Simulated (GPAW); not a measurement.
# SrPd2N2 (model structure): what the settings do to the optical spectrum

Aim: to see which settings the spectrum of SrPd2N2 (model structure) depends on, and what each costs. The structure is a model built here, which may or may not match a known phase. It was built so: All P replaced by N in the I4/mmm structure of SrP2Pd2. The cell given below was relaxed beforehand with the unnamed code.

Main program and level: GPAW 26.7.0; DFT, PBE, plane-wave PAW (GPAW data sets), scalar-relativistic, RPA, optical limit.

## Step 1: Starting point

It takes space group I4/mmm (No. 139, tetragonal). Conventional cell: a = 3.913 Å, b = 3.913 Å, c = 10.710 Å, α = 90.00°, β = 90.00°, γ = 90.00°. Pd has 4 Pd at 2.77 Å nearest. Nearest to Sr lie 8 N at 2.83 Å. Nearest to N lie 1 N at 1.20 Å and 4 Sr at 2.83 Å and 4 Pd at 2.85 Å. All P replaced by N in the I4/mmm structure of SrP2Pd2. Farther neighbours and most contacts between anions are not listed.

Structure file:

```cif
data_structure
_symmetry_space_group_name_H-M 'P 1'
_symmetry_Int_Tables_number 1
_cell_length_a 6.0274
_cell_length_b 6.0274
_cell_length_c 6.0274
_cell_angle_alpha 142.122
_cell_angle_beta 142.122
_cell_angle_gamma 54.645
_cell_volume 81.97
loop_
_atom_site_label
_atom_site_type_symbol
_atom_site_fract_x
_atom_site_fract_y
_atom_site_fract_z
_atom_site_occupancy
Pd1 Pd 0.25000 0.75000 0.50000 1
Pd2 Pd 0.75000 0.25000 0.50000 1
Sr3 Sr 0.00000 0.00000 0.00000 1
N4 N 0.55606 0.55606 0.00000 1
N5 N 0.44394 0.44394 0.00000 1
```

## Step 2: Ground state

The self-consistent density comes first; it also tells whether there is a gap, which decides the occupations and the need for a Drude term.

This step: DFT, PBE, plane-wave PAW (GPAW data sets), scalar-relativistic, ground state (GPAW 26.7.0).

File gs.py:

```python
from ase import Atoms
from ase.dft.bandgap import bandgap
from gpaw import GPAW, PW, FermiDirac

atoms = Atoms(['Pd', 'Pd', 'Sr', 'N', 'N'],
              cell=[[-1.95626441, 1.95626441, 5.35499149],
                    [1.95626441, -1.95626441, 5.35499149],
                    [1.95626441, 1.95626441, -5.35499149]],
              scaled_positions=[[0.25000000, 0.75000000, 0.50000000],
                                [0.75000000, 0.25000000, 0.50000000],
                                [1.00000000, 1.00000000, 1.00000000],
                                [0.55605682, 0.55605682, 0.00000000],
                                [0.44394318, 0.44394318, 0.00000000]],
              pbc=[True, True, True])
atoms.calc = GPAW(mode=PW(450), xc='PBE', kpts={'size': (8, 8, 8), 'gamma': True},
                  occupations=FermiDirac(0.05), maxiter=150, txt='gs.txt')
print('energy (eV)', atoms.get_potential_energy())
print('Fermi level (eV)', atoms.calc.get_fermi_level())
print('valence electrons', atoms.calc.get_number_of_electrons())
print('gap (eV)', bandgap(atoms.calc, output=None)[0])
print('direct gap (eV)', bandgap(atoms.calc, direct=True, output=None)[0])
atoms.calc.write('gs.gpw')
```

On the command line:

```sh
> OMP_NUM_THREADS=1 python gs.py
```

Numbers of over 12 decimals in the logs are rounded to 6 here.

The program printed:

```text
__  _  _
 | _ |_)|_||  |
 |__||  | ||/\| - 26.7.0

Versions:
  Python: 3.12.14
  ASE:    3.29.0
  Numpy:  2.5.5
  Scipy:  1.18.1
  Libxc:  7.0.0

Input parameters:
  mode=PW(ecut=450.000000),
  kpts=MonkhorstPack(size=(8, 8, 8), gamma=True),
  maxiter=150,
  occupations=Occupations(name='fermi-dirac', width=0.05, fixmagmom=False),
  xc=XC(name='PBE')

Diagonalizing LCAO Hamiltonian
Converting LCAO to pw mode

[...]
|          0 |       -42.186 |     2.000 |
|        ... |               |           |
|         17 |         3.794 |     2.000 |
|         18 |         5.018 |     2.000 |
[...]
|         32 |        12.850 |     0.000 |
|        ... |               |           |
|         35 |        16.459 |     0.000 |

No gap
No difference between direct/indirect transitions

--- standard output ---
energy (eV) -23.766056
Fermi level (eV) 7.313537
valence electrons 52.0
gap (eV) 0.0
direct gap (eV) 0.0
[key lines of the parts left out:]
Converged in 11 steps
Free energy:     -23.776176
dipole moment: (-17.472744, -17.472744, 5.804701)  # |e|*Ang
```

Elapsed: 1.9 min, on 1 thread of Arm Neoverse V2, shared host; peak memory 0.26 GiB.

Read-outs, printed or worked out from the files:

```
energy       : -23.77 eV
Fermi energy : 7.314 eV
electrons    : 52
```

There are states at the Fermi level within the smearing, so the occupations stay smeared and the carriers get a Drude term.

## Step 3: Bands for the response

At the fixed density, many empty bands are solved on the mesh of the response, since the spectrum sums over them.

This step: DFT, PBE, plane-wave PAW (GPAW data sets), scalar-relativistic, bands at fixed density (GPAW 26.7.0).

File nscf.py:

```python
from ase.dft.bandgap import bandgap
from gpaw import GPAW, FermiDirac

calc = GPAW('gs.gpw').fixed_density(kpts={'size': (12, 12, 12), 'gamma': True}, nbands=61, convergence={'bands': 55},
                                    occupations=FermiDirac(0.05), txt='nscf.txt')
print('gap (eV)', bandgap(calc, output=None)[0])
print('direct gap (eV)', bandgap(calc, direct=True, output=None)[0])
calc.write('full.gpw', mode='all')
```

On the command line:

```sh
> OMP_NUM_THREADS=1 python nscf.py
```

The program printed:

```text
Diagonalizing LCAO Hamiltonian
Converting LCAO to pw mode
convergence criteria:
- Maximum integral of absolute [eigenst]ate change: 4e-08 eV^2 / valence electron
maximum number of iterations: 150

SCF iterations
|iter     |      energy | eigst |  dens |
|iter:   1||             | +2.99 |       |
|iter:   2||             | +1.86 |       |
|iter:   3||             | +0.77 |       |
[...]
|iter:  16||             | -7.17 |       |
|iter:  17||             | -7.36 |       |
|iter:  18||             | -7.51c|       |
SCF steps: 18
  __  _  _
 | _ |_)|_||  |
 |__||  | ||/\| - 26.7.0

Versions:
  Python: 3.12.14
  ASE:    3.29.0
  Numpy:  2.5.5
  Scipy:  1.18.1
  Libxc:  7.0.0

Input parameters:
  mode=PW(ecut=450.000000),
  convergence={'bands': 55},
  gpts=array([30, 30, 30]),
  kpts=MonkhorstPack(size=(12, 12, 12), gamma=True),
  maxiter=150,
  nbands=61,
  occupations=Occupations(name='fermi-dirac', width=0.05, fixmagmom=False),
  parallel={},
  xc=XC(name='PBE')

--- standard output ---
gap (eV) 0.0
direct gap (eV) 0.0
```

Elapsed: 13 min, on 1 thread; peak memory 0.58 GiB.

## Step 4: Dielectric function, RPA

Transitions between filled and empty bands, summed over the zone, give the optical response, so mesh, band count and broadening shape it.

The induced potential is part of this response.

This step: DFT, PBE, plane-wave PAW (GPAW data sets), scalar-relativistic, RPA, optical limit (GPAW 26.7.0).

File df.py:

```python
from gpaw.response.df import DielectricFunction

df = DielectricFunction('full.gpw', frequencies={'type': 'nonlinear', 'domega0': 0.03, 'omega2': 8},
                        ecut=50,
                        eta=0.1,
                        nbands=55,
                        rate=0.05,
                        txt='df.txt')
for direction in ['x', 'z']:
    df.get_dielectric_function(xc='RPA', direction=direction, filename=f'df_{direction}.csv')
```

On the command line:

```sh
> OMP_NUM_THREADS=1 python df.py
```

The program printed:

```text
Using integrator: PointIntegrator
NonLinearFrequencyDescriptor(from 0.000 to 73.623 eV, 511 points)
Nonperiodic BCs:  [False False False]
Using integrator: PointIntegrator
NonLinearFrequencyDescriptor(from 0.000 to 73.623 eV, 511 points)
Nonperiodic BCs:  [False False False]
Using integrator: PointIntegrator

Calculating chi0 body with:
    Ground state adapter containing:
    Number of spins: 1
    Number of kpoints: 1728
    Number of irreducible kpoints: 163
    Number of completely occupied states: 24
    Number of partially occupied states: 28

[...]
Integral kind: spectral function wings

Calculating drude chi0 with:
    Number of frequency points:511
    Plasma frequency decay rate: 0.05 eV

    Ground state adapter containing:
    Number of spins: 1
    Number of kpoints: 1728
    Number of irreducible kpoints: 163
    Number of completely occupied states: 24
    Number of partially occupied states: 28

Symmetries of q_c:
    Direct symmetries (Uq -> q): 16
    Indirect symmetries (TUq -> q): 0
In total 16 allowed symmetries.

163 groups of equivalent kpoints. 90.567130% reduction.

Integral kind: intraband
Plasma frequency:
[[3.34-0.j 0.  -0.j 0.  +0.j]
 [0.  -0.j 3.34-0.j 0.  -0.j]
 [0.  +0.j 0.  -0.j 3.29-0.j]]
```

Elapsed: 2.6 min, on 1 thread; peak memory 0.39 GiB.

Sum at mesh points, not converged in k. The Im ε by photon energy; read off at these points:

```tsv
photon energy (eV)	E ∥ x	E ∥ z
0.50	57.1	29.6
1.00	20.9	18.7
1.50	11.7	18.2
1.63	10.5	20.4
2.00	10.2	13.8
2.43	13.1	12.4
2.50	12.6	12.3
3.00	6.36	9.81
3.50	3.76	7.47
4.00	3.81	7.24
4.50	2.62	5.04
5.00	2.36	3.73
5.50	2.07	2.35
6.00	2.12	2.28
6.50	2.13	2.68
7.00	1.86	3.56
7.50	1.85	2.99
8.00	1.45	2.81
8.50	1.22	2.01
9.00	1.14	1.85
9.50	1.20	1.44
10.00	1.25	1.13
10.50	1.25	1.39
11.00	1.62	1.17
11.50	1.74	1.07
12.00	2.14	0.991
12.26	2.57	0.951
12.50	2.44	0.937
13.00	1.98	0.969
13.50	1.59	0.794
14.00	1.59	0.836
14.50	1.16	0.993
15.00	0.976	1.16
15.50	0.900	0.981
16.00	0.919	1.05
16.50	0.797	1.05
17.00	0.840	0.844
17.50	0.958	1.03
18.00	0.830	1.13
18.50	0.902	1.20
19.00	0.865	0.862
19.50	0.847	0.931
20.00	0.897	0.994
20.50	0.867	1.07
21.00	0.931	1.07
21.50	0.953	1.08
22.00	0.957	1.17
```

The Im ε (E ∥ x) has a distinct peak at 2.43 eV. 

## Step 5: A changed input

In this try the input is made faulty on purpose, to show what that does.

File df.py:

```python
from gpaw.response.df import DielectricFunction

df = DielectricFunction('full.gpw', frequencies={'type': 'nonlinear', 'domega0': 0.03, 'omega2': 8},
                        ecut=50,
                        eta=0.005,
                        nbands=55,
                        rate=0.05,
                        txt='df.txt')
for direction in ['x']:
    df.get_dielectric_function(xc='RPA', direction=direction, filename=f'df_{direction}.csv')
```

On the command line:

```sh
> OMP_NUM_THREADS=1 python df.py
```

The program printed:

```text
Using integrator: PointIntegrator
NonLinearFrequencyDescriptor(from 0.000 to 73.623 eV, 511 points)
Nonperiodic BCs:  [False False False]
Using integrator: PointIntegrator
NonLinearFrequencyDescriptor(from 0.000 to 73.623 eV, 511 points)
Nonperiodic BCs:  [False False False]
Using integrator: PointIntegrator

Calculating chi0 body with:
    Ground state adapter containing:
    Number of spins: 1
    Number of kpoints: 1728
    Number of irreducible kpoints: 163
    Number of completely occupied states: 24
    Number of partially occupied states: 28

    Linear response parametrization:
    q_c: [0.0, 0.0, 0.0]
    Number of frequency points: 511
    Planewave cutoff: 50.0
    Number of bands: 55
    Number of planewaves: 63
    Broadening (eta): 0.005

Integrating chi0 body.

Symmetries of q_c:
    Direct symmetries (Uq -> q): 16
    Indirect symmetries (TUq -> q): 0
In total 16 allowed symmetries.

163 groups of equivalent kpoints. 90.567130% reduction.

Integral kind: spectral function

Calculating chi0 optical extensions with:
    Ground state adapter containing:
    Number of spins: 1
    Number of kpoints: 1728
    Number of irreducible kpoints: 163
    Number of completely occupied states: 24
    Number of partially occupied states: 28

    Linear response parametrization:
    Number of frequency points: 511
    Planewave cutoff: 50.0
    Number of bands: 55
    Number of planewaves: 63
    Broadening (eta): 0.005
Integrating chi0 head and wings.

Symmetries of q_c:
    Direct symmetries (Uq -> q): 16
    Indirect symmetries (TUq -> q): 0
In total 16 allowed symmetries.

163 groups of equivalent kpoints. 90.567130% reduction.

Integral kind: spectral function wings

Calculating drude chi0 with:
    Number of frequency points:511
    Plasma frequency decay rate: 0.05 eV

    Ground state adapter containing:
    Number of spins: 1
    Number of kpoints: 1728
    Number of irreducible kpoints: 163
    Number of completely occupied states: 24
    Number of partially occupied states: 28

Symmetries of q_c:
    Direct symmetries (Uq -> q): 16
    Indirect symmetries (TUq -> q): 0
In total 16 allowed symmetries.

163 groups of equivalent kpoints. 90.567130% reduction.

Integral kind: intraband
Plasma frequency:
[[3.34-0.j 0.  -0.j 0.  +0.j]
 [0.  -0.j 3.34-0.j 0.  -0.j]
 [0.  +0.j 0.  -0.j 3.29-0.j]]
```

Elapsed: 2.6 min, on 1 thread; peak memory 0.39 GiB.

The run finished. A setting was moved off its sound value on purpose, so it serves as a test and not as the result.

The fault put into the input: a broadening far under the mesh's level spacing.

The base run's input doesn't have this fault.

The Im ε has structure finer than the step of the table below, so its rows give means over 0.5 eV, whole bins alone (the curve runs from 0.305 to 22.2 eV). Peaks (eV: height): sound run 2.43: 13.1; this run 0.37: 130, 0.56: 75.2, 0.65: 62.5.

The runs together. Table of Im ε by photon energy; means over each step:

```tsv
photon energy (eV)	sound run	this run
1.0	21.7	21.2
1.5	11.9	11.2
2.0	10.3	10.0
2.5	11.8	13.0
3.0	6.68	6.53
3.5	3.85	3.41
4.0	3.61	3.71
4.5	2.64	2.47
5.0	2.28	2.22
5.5	2.09	2.00
6.0	2.13	2.11
6.5	2.08	2.13
7.0	1.86	1.83
7.5	1.78	1.82
8.0	1.47	1.40
8.5	1.23	1.21
9.0	1.12	1.06
9.5	1.22	1.21
10.0	1.27	1.26
10.5	1.27	1.20
11.0	1.54	1.60
11.5	1.64	1.63
12.0	2.10	2.13
12.5	2.43	2.61
13.0	1.97	1.97
13.5	1.57	1.56
14.0	1.52	1.57
14.5	1.21	1.17
15.0	0.987	0.957
15.5	0.912	0.881
16.0	0.915	0.922
16.5	0.809	0.773
17.0	0.834	0.813
17.5	0.922	0.956
18.0	0.852	0.827
18.5	0.892	0.901
19.0	0.864	0.858
19.5	0.865	0.856
20.0	0.899	0.910
20.5	0.876	0.864
21.0	0.932	0.938
21.5	0.956	0.964
```

## Step 6: Broadening, 0.02 eV

The broadening is typed; it stands in for lifetimes and for the finite mesh, and it sets peak heights.

df.py: that of step 5 with these lines changed.

```diff
@@ -4,3 +4,3 @@
                         ecut=50,
-                        eta=0.005,
+                        eta=0.02,
                         nbands=55,
```

On the command line:

```sh
> OMP_NUM_THREADS=1 python df.py
```

The program printed:

```text
Using integrator: PointIntegrator
NonLinearFrequencyDescriptor(from 0.000 to 73.623 eV, 511 points)
Nonperiodic BCs:  [False False False]
Using integrator: PointIntegrator
NonLinearFrequencyDescriptor(from 0.000 to 73.623 eV, 511 points)
Nonperiodic BCs:  [False False False]
Using integrator: PointIntegrator

Calculating chi0 body with:
    Ground state adapter containing:
    Number of spins: 1
    Number of kpoints: 1728
    Number of irreducible kpoints: 163
    Number of completely occupied states: 24
    Number of partially occupied states: 28

[...]
Integral kind: spectral function wings

Calculating drude chi0 with:
    Number of frequency points:511
    Plasma frequency decay rate: 0.05 eV

    Ground state adapter containing:
    Number of spins: 1
    Number of kpoints: 1728
    Number of irreducible kpoints: 163
    Number of completely occupied states: 24
    Number of partially occupied states: 28

Symmetries of q_c:
    Direct symmetries (Uq -> q): 16
    Indirect symmetries (TUq -> q): 0
In total 16 allowed symmetries.

163 groups of equivalent kpoints. 90.567130% reduction.

Integral kind: intraband
Plasma frequency:
[[3.34-0.j 0.  -0.j 0.  +0.j]
 [0.  -0.j 3.34-0.j 0.  -0.j]
 [0.  +0.j 0.  -0.j 3.29-0.j]]
```

Run time: 2.7 min. Hardware: 1 thread; peak memory 0.39 GiB.

The Im ε has structure finer than the step of the table below, so its rows give means over 1 eV, whole bins alone (the curve runs from 0.305 to 22.2 eV). Peaks (eV: height): base run 2.4: 13.1; broadening, 0.02 eV 0.4: 111.

The runs together. Table of Im ε by photon energy; means over each step:

```tsv
photon energy (eV)	base run	broadening, 0.02 eV
1	25.3	25.8
2	10.9	11.1
3	7.13	7.11
4	3.42	3.35
5	2.25	2.15
6	2.12	2.12
7	1.89	1.89
8	1.52	1.53
9	1.15	1.10
10	1.28	1.28
11	1.48	1.46
12	2.10	2.15
13	1.98	2.03
14	1.46	1.48
15	0.998	0.967
16	0.893	0.886
17	0.846	0.838
18	0.880	0.879
19	0.867	0.862
20	0.887	0.889
21	0.928	0.934
```

## Step 7: Coarser mesh, 8×8×8

The spectrum is a sum over the zone, so the mesh is the first thing to converge.

This step: DFT, PBE, plane-wave PAW (GPAW data sets), scalar-relativistic, bands at fixed density (GPAW 26.7.0).

nscf.py: that of step 3 with these lines changed.

```diff
@@ -3,3 +3,3 @@
 
-calc = GPAW('gs.gpw').fixed_density(kpts={'size': (12, 12, 12), 'gamma': True}, nbands=61, convergence={'bands': 55},
+calc = GPAW('gs.gpw').fixed_density(kpts={'size': (8, 8, 8), 'gamma': True}, nbands=61, convergence={'bands': 55},
                                     occupations=FermiDirac(0.05), txt='nscf.txt')
```

On the command line:

```sh
> OMP_NUM_THREADS=1 python nscf.py
```

The program printed:

```text
Diagonalizing LCAO Hamiltonian
Converting LCAO to pw mode
convergence criteria:
- Maximum integral of absolute [eigenst]ate change: 4e-08 eV^2 / valence electron
maximum number of iterations: 150

SCF iterations
|iter     |      energy | eigst |  dens |
|iter:   1||             | +2.99 |       |
|iter:   2||             | +1.86 |       |
|iter:   3||             | +0.77 |       |
[...]
|iter:  16||             | -7.13 |       |
|iter:  17||             | -7.33 |       |
|iter:  18||             | -7.51c|       |
SCF steps: 18
  __  _  _
 | _ |_)|_||  |
 |__||  | ||/\| - 26.7.0

Versions:
  Python: 3.12.14
  ASE:    3.29.0
  Numpy:  2.5.5
  Scipy:  1.18.1
  Libxc:  7.0.0

Input parameters:
  mode=PW(ecut=450.000000),
  convergence={'bands': 55},
  gpts=array([30, 30, 30]),
  kpts=MonkhorstPack(size=(8, 8, 8), gamma=True),
  maxiter=150,
  nbands=61,
  occupations=Occupations(name='fermi-dirac', width=0.05, fixmagmom=False),
  parallel={},
  xc=XC(name='PBE')

--- standard output ---
gap (eV) 0.0
direct gap (eV) 0.0
```

Run time: 4.9 min. Hardware: 1 thread; peak memory 0.33 GiB.

## Step 8: Dielectric function on the coarser mesh, 8×8×8

This step: DFT, PBE, plane-wave PAW (GPAW data sets), scalar-relativistic, RPA, optical limit (GPAW 26.7.0).

df.py: that of step 6 with these lines changed.

```diff
@@ -4,3 +4,3 @@
                         ecut=50,
-                        eta=0.02,
+                        eta=0.1,
                         nbands=55,
```

On the command line:

```sh
> OMP_NUM_THREADS=1 python df.py
```

The program printed:

```text
Using integrator: PointIntegrator
NonLinearFrequencyDescriptor(from 0.000 to 73.623 eV, 511 points)
Nonperiodic BCs:  [False False False]
Using integrator: PointIntegrator
NonLinearFrequencyDescriptor(from 0.000 to 73.623 eV, 511 points)
Nonperiodic BCs:  [False False False]
Using integrator: PointIntegrator

Calculating chi0 body with:
    Ground state adapter containing:
    Number of spins: 1
    Number of kpoints: 512
    Number of irreducible kpoints: 59
    Number of completely occupied states: 24
    Number of partially occupied states: 28

[...]
Integral kind: spectral function wings

Calculating drude chi0 with:
    Number of frequency points:511
    Plasma frequency decay rate: 0.05 eV

    Ground state adapter containing:
    Number of spins: 1
    Number of kpoints: 512
    Number of irreducible kpoints: 59
    Number of completely occupied states: 24
    Number of partially occupied states: 28

Symmetries of q_c:
    Direct symmetries (Uq -> q): 16
    Indirect symmetries (TUq -> q): 0
In total 16 allowed symmetries.

59 groups of equivalent kpoints. 88.4765625% reduction.

Integral kind: intraband
Plasma frequency:
[[4.09+0.j 0.  -0.j 0.  +0.j]
 [0.  -0.j 4.09+0.j 0.  +0.j]
 [0.  +0.j 0.  +0.j 3.99-0.j]]
```

Wall time 61 s (1 thread); peak memory 0.37 GiB.

The sum runs over mesh points 0.28 Å⁻¹ apart with no interpolation, so peaks are partly noise of the mesh, and the Drude plasma energy, a sum over the Fermi surface, isn't converged.

The runs together. Im ε against photon energy; read off at these points:

```tsv
photon energy (eV)	base run	dielectric function on the coarser mesh, 8×8×8
0.50	57.1	75.2
1.00	20.9	23.9
1.50	11.7	12.2
2.00	10.2	10.8
2.43	13.1	12.9
2.50	12.6	13.2
3.00	6.36	6.74
3.50	3.76	3.82
4.00	3.81	3.87
4.50	2.62	2.47
5.00	2.36	2.33
5.50	2.07	2.17
6.00	2.12	2.11
6.50	2.13	2.12
7.00	1.86	1.79
7.50	1.85	1.98
8.00	1.45	1.43
8.50	1.22	1.18
9.00	1.14	1.13
9.50	1.20	1.28
10.00	1.25	1.20
10.50	1.25	1.37
11.00	1.62	1.55
11.50	1.74	1.79
12.00	2.14	1.91
12.26	2.57	2.44
12.50	2.44	2.75
13.00	1.98	2.00
13.50	1.59	1.52
14.00	1.59	1.51
14.50	1.16	1.22
15.00	0.976	1.02
15.50	0.900	0.880
16.00	0.919	0.926
16.50	0.797	0.771
17.00	0.840	0.865
17.50	0.958	0.885
18.00	0.830	0.886
18.50	0.902	0.896
19.00	0.865	0.868
19.50	0.847	0.911
20.00	0.897	0.900
20.50	0.867	0.877
21.00	0.931	0.906
21.50	0.953	0.936
22.00	0.957	1.01
```

## Step 9: Outcome

In words: The carriers' damping of 0.05 eV is typed, not computed; it shapes the response at the lowest energies. The curves end at 22 eV, about where the summed bands run out. In this version of GPAW the matrix elements of the optical limit are incomplete, which can lower ε − 1 by up to a tenth where first-row anions or d states rule, and shift it by more in d metals. GPAW's carrier term has the form −ωp²/(ω + i·rate)², which damps like twice the rate and fails at low energy, so the curves leave the lowest energies out. In the base run the sum runs over mesh points 0.19 Å⁻¹ apart with no interpolation, so peaks are partly noise of the mesh, and the Drude plasma energy, a sum over the Fermi surface, isn't converged.

[Machine, clock and banner lines and Python warnings are left out of the logs.]

[Logs are printed without paths, hosts, clocks, repeated set-up lines and the standing remarks that a program may print on its own settings, such as how far it seeks lower states.]

[Hosts, paths, dates, database ids (printed as entryN), source tags and the programs' standing remarks are cut or masked in the printed files.]
